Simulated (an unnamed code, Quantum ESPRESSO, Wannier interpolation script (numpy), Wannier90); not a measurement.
# Spin Hall response of Sn

Aim: the intrinsic spin Hall conductivity of Sn and its change with filling.

Main program and level: unnamed code; PBE, plane waves, spinors with spin–orbit coupling; Wannier interpolation.

The database entry behind the starting cell differs from later determinations by our own check (about 0.3 % short, nanocrystals), so it need not match the best structure at ambient conditions.

**1. Starting point**

The structure is cubic, space group Fd-3m (No. 227). Conventional cell: a = 6.467 Å, b = 6.467 Å, c = 6.467 Å, α = 90.00°, β = 90.00°, γ = 90.00°. Sn has 4 Sn at 2.80 Å nearest.

Coordinates:

```cif
data_structure
_symmetry_space_group_name_H-M 'P 1'
_symmetry_Int_Tables_number 1
_cell_length_a 4.5726
_cell_length_b 4.5726
_cell_length_c 4.5726
_cell_angle_alpha 60.000
_cell_angle_beta 60.000
_cell_angle_gamma 60.000
_cell_volume 67.61
loop_
_atom_site_label
_atom_site_type_symbol
_atom_site_fract_x
_atom_site_fract_y
_atom_site_fract_z
_atom_site_occupancy
Sn1 Sn 0.00000 0.00000 0.00000 1
Sn2 Sn 0.25000 0.25000 0.25000 1
```

The cell is taken from the Crystallography Open Database. This is not the structure that the element takes at ambient conditions.

**2. SCF on spinors**

Without spin–orbit coupling the spin Hall conductivity of a non-magnetic crystal vanishes, so the run uses two-component states. It also sets the energy scale for the windows of the Wannier step. A path through the zone is solved too, as a test for the model.

input.yaml reads:

```yaml
crystal:
  lattice:
    - [0.0, 3.2333428, 3.2333428]
    - [3.2333428, 0.0, 3.2333428]
    - [3.2333428, 3.2333428, 0.0]
  atoms:
    - { symbol: Sn, position: [0.0, 0.0, 0.0] }
    - { symbol: Sn, position: [0.25, 0.25, 0.25] }
kpoints:
  mp_grid: { grid: [6, 6, 6] }
  band_path:
    path:
      - [0.0, 0.0, 0.0]
      - [0.5, 0.0, 0.5]
      - [0.625, 0.25, 0.625]
      - [0.375, 0.375, 0.75]
      - [0.0, 0.0, 0.0]
      - [0.5, 0.5, 0.5]
    npoints: 15
scf:
  occupations: { method: fermi_dirac, width: 0.05 }
  n_extra_bands: 10
  max_iter: 120
hamiltonian:
  xc: pbe
magnetization:
  noncollinear: true
  spin_orbit: true
output:
  write_bands: true
  eigenvalues: true
checkpoint:
  write: ck
basis:
  ecutrho_ratio: 12
```

Run with:

```sh
dft run input.yaml --threads 2 --pin off --max-ram 6144MiB --backend cpu --events-out ev --progress --plain --runs-dir out
```

Numbers of over 12 decimals in the logs are rounded to 6 here.

The log of the run:

```text
scf.n_extra_bands = 10 over 28 filled bands (N_el = 28.0): the run solves 38 bands
Engine: dft, x86_64-unknown-linux-gnu
Pseudopotentials: kind: paw_fr
Pseudopotential: Sn, paw_fr, valence charge 14, recommended cutoff 420 eV (normal), Sn.paw#standard-fr
Functional definition: PBE
  parameter kappa = 0.804
  parameter beta = 0.066725
  exchange = pbe_x(kappa = kappa, mu = beta*pi^2/3)
  correlation = pbe_c(beta = beta)
non-collinear run that drives no moment, with spin-orbit: no starting moment large enough to seed its density (crystal.atoms[].spin), no starting occupations that ask for one, no magnetisation constraint and no magnetic field, so the semilocal B_xc is pinned to zero
Crystal: 2 atoms, lattice volume = 67.606 Å³
Basis set: ecut = 420 eV, 1363 PW (Γ)
Bands: 38, of which v1, the nominal top of the filled ones, is band 28 counted from 1 (27 counted from 0)
Symmetry: 48 space group operations + 48 with time reversal
Magnetic group: BNS 227.129 (UNI 1631), of the structure as read, at distance tolerance 4.1e-5 Å
k-points: 16 of 216
Projection manifold: j_resolved (fully-relativistic pseudo-atomic orbitals)
Non-local potential: Sn, projectors of the file, l = 0: 2, l = 1: 4, l = 2: 4, l = 3: 4
PAW form: soft (Blöchl's): semilocal exchange-correlation on the pseudo side does not see the compensation charge
PAW one-centre angular grid: Sn, 590 points (default); XC on 64 Gauss nodes
Initial density: superposition of atomic densities (chi_scale 0.1, normalization cell)
Initial wavefunctions: pseudopotential atomic-orbital guess
Functional: x = pbe(κ = 0.804, μ = 0.219515), c = pbe(β = 0.066725)
SCF iter   1: F=—  HF=-12052.659883 eV  |F-HF|=—  |Δ(HF+E_count)|=         —  Δρ=2.28e-2  dr2=3.41e-1  dr2_m=0.00e0 (ungated)  ethr=3.10e-3  |M|=0.00e0 ∫|m|=0.00e0 μB  |m|>n=0.0e0 m-floor=0.0e0 τ_xc=0.0e0  β_m=0.30  ⟨swp⟩=9.0  Hψ=1677  notcnv=0  defer=6
preconditioner: auto → none  [insulator: Δε(μ)=0.179 eV  Ē_g=20.834 eV  σ=0.050 eV  W_gap=0.62  n_scr=14 (ndim 8)  ℏωp=23.9 eV  f_vac=0.004  D(μ)=0.26/eV (n_scr^D=0)  ε∞_Penn≈2.3]
SCF iter   2: F=—  HF=-12052.638988 eV  |F-HF|=—  |Δ(HF+E_count)|=   2.09e-2  Δρ=1.58e-2  dr2=1.57e-1  dr2_m=0.00e0 (ungated)  ethr=1.22e-3  |M|=0.00e0 ∫|m|=0.00e0 μB  |m|>n=0.0e0 m-floor=0.0e0 τ_xc=0.0e0  β_m=0.62  ⟨swp⟩=1.4  Hψ=377  notcnv=0  defer=24
SCF iter   3: F=—  HF=-12052.633057 eV  |F-HF|=—  |Δ(HF+E_count)|=   5.93e-3  Δρ=2.40e-3  dr2=1.90e-3  dr2_m=0.00e0 (ungated)  ethr=5.60e-4  |M|=0.00e0 ∫|m|=0.00e0 μB  |m|>n=0.0e0 m-floor=0.0e0 τ_xc=0.0e0  β_m=0.81  ⟨swp⟩=3.0  Hψ=565  notcnv=0  defer=42
SCF iter   4: F=—  HF=-12052.632676 eV  |F-HF|=—  |Δ(HF+E_count)|=   3.80e-4  Δρ=7.66e-4  dr2=3.87e-4  dr2_m=0.00e0 (ungated)  ethr=6.79e-6  |M|=0.00e0 ∫|m|=0.00e0 μB  |m|>n=0.0e0 m-floor=0.0e0 τ_xc=0.0e0  β_m=0.71  ⟨swp⟩=2.0  Hψ=557  notcnv=0  defer=42
SCF iter   5: F=—  HF=-12052.632426 eV  |F-HF|=—  |Δ(HF+E_count)|=   2.51e-4  Δρ=1.43e-4  dr2=1.22e-5  dr2_m=0.00e0 (ungated)  ethr=1.38e-6  |M|=0.00e0 ∫|m|=0.00e0 μB  |m|>n=0.0e0 m-floor=0.0e0 τ_xc=0.0e0  β_m=0.77  ⟨swp⟩=2.0  Hψ=507  notcnv=0  defer=42
SCF iter   6: F=—  HF=-12052.632391 eV  |F-HF|=—  |Δ(HF+E_count)|=   3.47e-5  Δρ=9.61e-6  dr2=7.55e-8  dr2_m=0.00e0 (ungated)  ethr=3.57e-10  |M|=0.00e0 ∫|m|=0.00e0 μB  |m|>n=0.0e0 m-floor=0.0e0 τ_xc=0.0e0  β_m=0.88  ⟨swp⟩=8.6  Hψ=1381  notcnv=0
SCF iter   7: F=-12052.632391 eV  HF=-12052.632391 eV  |F-HF|=4.00e-11  |Δ(HF+E_count)|=   1.87e-7  Δρ=5.70e-7  dr2=2.87e-10  dr2_m=0.00e0 (ungated)  ethr=2.70e-10  |M|=0.00e0 ∫|m|=0.00e0 μB  |m|>n=0.0e0 m-floor=0.0e0 τ_xc=0.0e0  ⟨swp⟩=2.0  Hψ=822  notcnv=0
SCF 1 converged in 7 iterations: F = -12052.632391 eV  dr2 = 2.87e-10
  greatest PAW one-centre occupation: 0.990 electrons in one spin orbital (limit 2), on the Sn atom at site 1 (counted from 0), in its partial waves of l = 2
NSCF: frozen V_eff on 76 k-points
SCF converged after 7 iterations
Magnetization: |M| = 0.0000 μB,  M = (+0.0000, +0.0000, +0.0000) μB
Absolute magnetization: 0.0000 μB (∫|m|)
  site 0: m = (+0.0000, +0.0000, +0.0000) μB, |m| = 0.0000 μB  (R = 1.16 Å)
  site 1: m = (+0.0000, +0.0000, +0.0000) μB, |m| = 0.0000 μB  (R = 1.16 Å)
Free energy (F): -12052.632391 eV
Harris-Foulkes:  -12052.632391 eV  (|F-HF|=4.00e-11)
Internal energy: -12052.630025 eV  (E = F + TS)
E sigma→0 (E₀):  -12052.631208 eV
Entropy (-TS):   -0.002366 eV (-1.183 meV/atom)
Fermi energy:    7.951807 eV
--- Per-component energies (eV) ---
  E_band       = -244.116859
  E_kinetic    = 375.696077
  E_local      = -2288.562829  (includes V_loc(G=0)·N_el)
  E_nonlocal   = -63.421457
  E_hartree    = 1320.109506
  E_xc         = -764.836117
  E_vxc        = -191.531658  (∫ρ·V_xc dr)
  E_paw        = -8280.592527  (= ΣΔE_a)
  E_vpaw       = -716.517038  (= ΣTr[D̂ρ^β])
  E_aug_tail   = -0.000000  (compensation charges beyond the density's cutoff)
  E_ewald      = -2351.022677
  E_smearing   = -0.002366  (= −TS)
  E_closure    = -0.000000  (closes the sum)
  Σ components = -12052.632391   (vs F -12052.632391, Δ=0.00e0)
--- Band table (eV; the first three rows and the last of 16) ---
  k-point 0: bands = [... 24 lower, 7.5932, 7.5932, 8.2763, 8.2763, 8.2763, 8.2763, 9.8064, 9.8064, ... 6 higher]
  k-point 1: bands = [... 24 lower, 7.3675, 7.3675, 7.8149, 7.8149, 8.5445, 8.5445, 10.5470, 10.5470, ... 6 higher]
  k-point 2: bands = [... 24 lower, 6.8132, 6.8132, 7.2491, 7.2491, 8.1550, 8.1550, 11.0564, 11.0564, ... 6 higher]
  k-point 15: bands = [... 24 lower, 4.9172, 4.9172, 5.0806, 5.0806, 10.1844, 10.1844, 10.3407, 10.3407, ... 6 higher]
```

Elapsed: 17 s, on 2 threads of Intel Xeon at 2.70GHz, shared host; peak memory 0.64 GiB; 34 s of CPU time.

Reading the cycles: dr2 is the Hartree energy of the density residual (eV), the measure of convergence; HF is the Harris–Foulkes estimate of the energy, which meets the free energy F at convergence.

Read from the output:

| Quantity | Value |
| --- | --- |
| Fermi energy | 7.952 eV |

The run, held to time reversal, converged; its Fermi energy lies at 7.95 eV on this program's zero.

**3. The Wannier set**

The dense sums are done on a tight-binding model made from this coarse mesh. The frozen window covers the Fermi energy, where the model has to be best; the outer window reaches high to give the trial orbitals states to project on.

Trial orbitals: Sn 5s and Sn 5p (16 spinor functions). The windows are counted from the Fermi energy of the run before: outer to 12.8 eV above it, frozen to 2.0 eV.

input.yaml, the sections that differ from step 2:

```yaml
kpoints:
  mp_grid: { grid: [6, 6, 6] }
checkpoint:
  read: ck
output:
  wannier:
    kmesh: [4, 4, 4]
    projections: [{ species: Sn, l: s, shell: 5 }, { species: Sn, l: p, shell: 5 }]
    seedname: w
    disentanglement: { window: [-2.85, 20.72], frozen_window: [-2.85, 9.93] }
# crystal, scf, hamiltonian, magnetization, basis: as in step 2
```

The log of the run:

```text
[...]
Crystal: 2 atoms, lattice volume = 67.606 Å³
Basis set: ecut = 420 eV, 1363 PW (Γ)
Bands: 38, of which v1, the nominal top of the filled ones, is band 28 counted from 1 (27 counted from 0)
Symmetry: 48 space group operations + 48 with time reversal
[...]
k-points: 16 of 216
Projection manifold: j_resolved (fully-relativistic pseudo-atomic orbitals)
[...]
Stability of the state it starts from, as read at its close in the noncollinear treatment: not read negative (Ritz values of 1 − χ₀K, real part plus size of imaginary part, from 0.81 to 0.96, by its mixing steps under the symmetry group of the SCF that read it)
[...]
iter 1 solved again at ethr=7.22e-7 eV; its pass at ethr=3.10e-3 eV (dr2=2.02e-4 eV) is discarded
SCF iter   1: F=—  HF=-12052.632423 eV  |F-HF|=—  |Δ(HF+E_count)|=         —  Δρ=1.17e-6  dr2=7.52e-10  dr2_m=0.00e0 (ungated)  ethr=7.22e-7  |M|=0.00e0 ∫|m|=0.00e0 μB  |m|>n=0.0e0 m-floor=0.0e0 τ_xc=0.0e0  β_m=0.30  ⟨swp⟩=3.0  Hψ=2414  notcnv=0
eigensolver tolerance schedule: the retry pair's looser diagonalisation over-reported the residual by 268954.22 of it (diagonalisation noise at an unbounded share of the residual, at the tolerance the schedule requests for it); recorded, not acted on — ethr = c·dr2/N_el stays at c = 1.0e-1
[...]
SCF iter   2: F=—  HF=-12052.632391 eV  |F-HF|=—  |Δ(HF+E_count)|=   3.22e-5  Δρ=6.07e-7  dr2=1.23e-10  dr2_m=0.00e0 (ungated)  ethr=2.68e-12  |M|=0.00e0 ∫|m|=0.00e0 μB  |m|>n=0.0e0 m-floor=0.0e0 τ_xc=0.0e0  β_m=0.28  ⟨swp⟩=8.1  Hψ=1265  notcnv=0
SCF iter   3: F=-12052.632391 eV  HF=-12052.632391 eV  |F-HF|=3.64e-11  |Δ(HF+E_count)|=  2.18e-11  Δρ=4.23e-7  dr2=6.26e-11  dr2_m=0.00e0 (ungated)  ethr=1.00e-12  |M|=0.00e0 ∫|m|=0.00e0 μB  |m|>n=0.0e0 m-floor=0.0e0 τ_xc=0.0e0  ⟨swp⟩=1.0  Hψ=677  notcnv=0
SCF 1 converged in 3 iterations: F = -12052.632391 eV  dr2 = 6.26e-11
[...]
NSCF: frozen V_eff on 11 k-points
WARN: eigensolver did not converge in 2 slots of this pass, the one above among them; of largest residual over every band (k=2): 2 band(s) unlocked (lowest unlocked band 36, counted from 0; max residual 1.40e-4 eV among the unlocked bands, 1.40e-4 eV over every band); of lowest unlocked band (k=2): band 36
the Wannier pass solved 11 of the 64 points of its mesh, and has the states at the others by symmetry: states obtained by the crystal's operations at points that were solved too leave a residual of 1.71e-13 eV (read by the count's bands and the next), within 6.67e-6 eV
[...]
SCF converged after 3 iterations
Magnetization: |M| = 0.0000 μB,  M = (+0.0000, +0.0000, +0.0000) μB
Absolute magnetization: 0.0000 μB (∫|m|)
  site 0: m = (+0.0000, +0.0000, +0.0000) μB, |m| = 0.0000 μB  (R = 1.16 Å)
  site 1: m = (+0.0000, +0.0000, +0.0000) μB, |m| = 0.0000 μB  (R = 1.16 Å)
Free energy (F): -12052.632391 eV
[...]
Internal energy: -12052.630025 eV  (E = F + TS)
E sigma→0 (E₀):  -12052.631208 eV
Entropy (-TS):   -0.002366 eV (-1.183 meV/atom)
Fermi energy:    7.951801 eV
[...]
--- Band table (eV; the first three rows and the last of 16) ---
  k-point 0: bands = [... 24 lower, 7.5932, 7.5932, 8.2763, 8.2763, 8.2763, 8.2763, 9.8063, 9.8063, ... 6 higher]
  k-point 1: bands = [... 24 lower, 7.3675, 7.3675, 7.8149, 7.8149, 8.5445, 8.5445, 10.5469, 10.5469, ... 6 higher]
  k-point 2: bands = [... 24 lower, 6.8132, 6.8132, 7.2491, 7.2491, 8.1550, 8.1550, 11.0564, 11.0564, ... 6 higher]
  k-point 15: bands = [... 24 lower, 4.9172, 4.9172, 5.0806, 5.0806, 10.1844, 10.1844, 10.3407, 10.3407, ... 6 higher]
```

The job ended after 27 s (2 threads; peak memory 0.65 GiB).

The run warns that some states missed the solver's threshold; the test on the path below shows whether that reached the model.

The run wrote the overlaps, projections and energies for the next step.

**4. Interpolation on dense meshes**

The spin Berry curvature peaks sharply where spin–orbit coupling splits states near the Fermi energy, so the sum is repeated on finer meshes, and a temperature smooths the occupation step.

A script picks the subspace from the projections, lowers the spread by a short descent, and takes spin and orbital operators from the orthonormalised projections. Pairs of states closer than 0.02 eV are damped in the spin and orbital sums (the key broadening serves the optics alone). Meshes are rounded to multiples of the Wannier mesh, and the results are averaged over the point group, which imposes its zeros and equalities. The tops of the windows are set anew from the energies on the Wannier mesh. 

berry.in reads:

```
seed = w
model = projections
fermi_energy = 7.95181
temperature = 300
threads = 2
electrons = 8
meshes = 28 28 28  56 56 56  84 84 84
reduce_mesh = true
outer_window = -2.85 18.86
frozen_window = -2.85 10.18
subspace_iterations = 15
spread_steps = 150
start = atomic
broadening = 0.1
bands_file = bands.tsv
path = 0 0 0  0.5 0 0.5  0.625 0.25 0.625  0.375 0.375 0.75  0 0 0  0.5 0.5 0.5
check_window = 1.5
```

Run with:

```sh
python berry.py berry.in
```

The log of the run:

```text
Wannier interpolation of Berry-phase quantities

 bands 50, functions 16, k-points 64 (4 4 4), neighbours 8
 states in the outer window: 24 to 28; frozen: 8 to 12
 subspace: Omega_I = 28.7950 A^2 after 15 iterations; least singular value of the projections 3.38e-01; spread descent 13 steps; share on the trial orbitals 0.9828
 total spread 43.0904 A^2
   n      centre (A)                     spread (A^2)
   1    0.0000    0.0000    0.0000     1.7956
   2    0.0000    0.0000    0.0000     1.7956
   3    1.6167    1.6167    1.6167     1.7956
   4    1.6167    1.6167    1.6167     1.7956
   5    0.0000    0.0000    0.0000     2.9924
   6    0.0000    0.0000    0.0000     2.9924
[...]
sums are averaged over 96 operations of the point group (48 with time reversal)
 Fermi level of the model for 8 electrons at 300 K: 8.1130 eV (+161 meV from the typed one)

 bands on the path within 1.5 eV of the Fermi level: miss against the run's own, r.m.s. 62.8 meV, largest 256 meV (570 levels)
 model ready after 5 s

 anomalous Hall conductivity at the Fermi level (S/cm)
   mesh            T = 0: yz          zx          xy    |  T: yz          zx          xy       seconds   points summed
   28   28   28          0.0         0.0         0.0  |         0.0         0.0         0.0      10.1     21952
   56   56   56          0.0         0.0         0.0  |         0.0         0.0         0.0       4.6      6656
   84   84   84          0.0         0.0         0.0  |         0.0         0.0         0.0       7.8     18304
 mesh 28 28 28: spin Hall z:xy x:yz y:zx      77.2      77.2      77.2; orbital   -1126.9   -1126.9   -1126.9; Nernst   0.000   0.000   0.000
 mesh 56 56 56: spin Hall z:xy x:yz y:zx      76.6      76.6      76.6; orbital   -1128.4   -1128.4   -1128.4; Nernst   0.000   0.000   0.000
 mesh 84 84 84: spin Hall z:xy x:yz y:zx      76.8      76.8      76.8; orbital   -1128.1   -1128.1   -1128.1; Nernst   0.000   0.000   0.000
 largest part removed by the averaging on the shifted mesh 28 28 28 (noise of model and mesh): ahc 0, shc 0, ohc 2

 at the Fermi level, T = 300 K: states below 8.000, density of states 0.090 /eV a cell
[...]
plasma energies xx yy zz (eV):    1.134    1.134    1.134
[...]
spin Hall conductivity ((hbar/e) S/cm); rows current, columns field
   x         0.0        0.0        0.0
             0.0        0.0       76.8
             0.0      -76.8        0.0
   y         0.0        0.0      -76.8
             0.0        0.0        0.0
            76.8        0.0        0.0
   z         0.0       76.8        0.0
           -76.8        0.0        0.0
             0.0        0.0        0.0
 orbital (atom-centred) Hall conductivity ((hbar/e) S/cm); rows current, columns field
   x         0.0        0.0        0.0
             0.0        0.0    -1128.1
             0.0     1128.1        0.0
   y         0.0        0.0     1128.1
             0.0        0.0        0.0
         -1128.1        0.0        0.0
   z         0.0    -1128.1        0.0
          1128.1        0.0        0.0
             0.0        0.0        0.0
[...]
done after 27 s
```

Elapsed: 28 s, on 2 threads; peak memory 0.15 GiB.

The model misses the run's bands near the Fermi energy by more than 50 meV r.m.s. or 400 meV, so its sums are not taken as properties.

Numbers from this step:

* least singular value of the projections: 0.3383
* miss along the path near the Fermi energy, r.m.s.: 0.06282 eV
* miss along the path near the Fermi energy, largest: 0.2558 eV

(Continued in part 2 of 2.)

[Logs and program files are shortened in this print: banners, set-up blocks, solver, clock and traceback lines can be left out without a mark of their own.]

[Logs are printed without paths, hosts, clocks, repeated set-up lines and the standing remarks that a program may print on its own settings, such as how far it seeks lower states.]

[Hosts, paths, dates, database ids (printed as entryN), source tags and the programs' standing remarks are cut or masked in the printed files.]

[Where a cell is said to come from a database of computed structures, the database is the Materials Project.]

[Lattice constants of own cells that a recipe calls measured were typed without a cited source.]

[This study's Quantum ESPRESSO runs used version 7.5.]
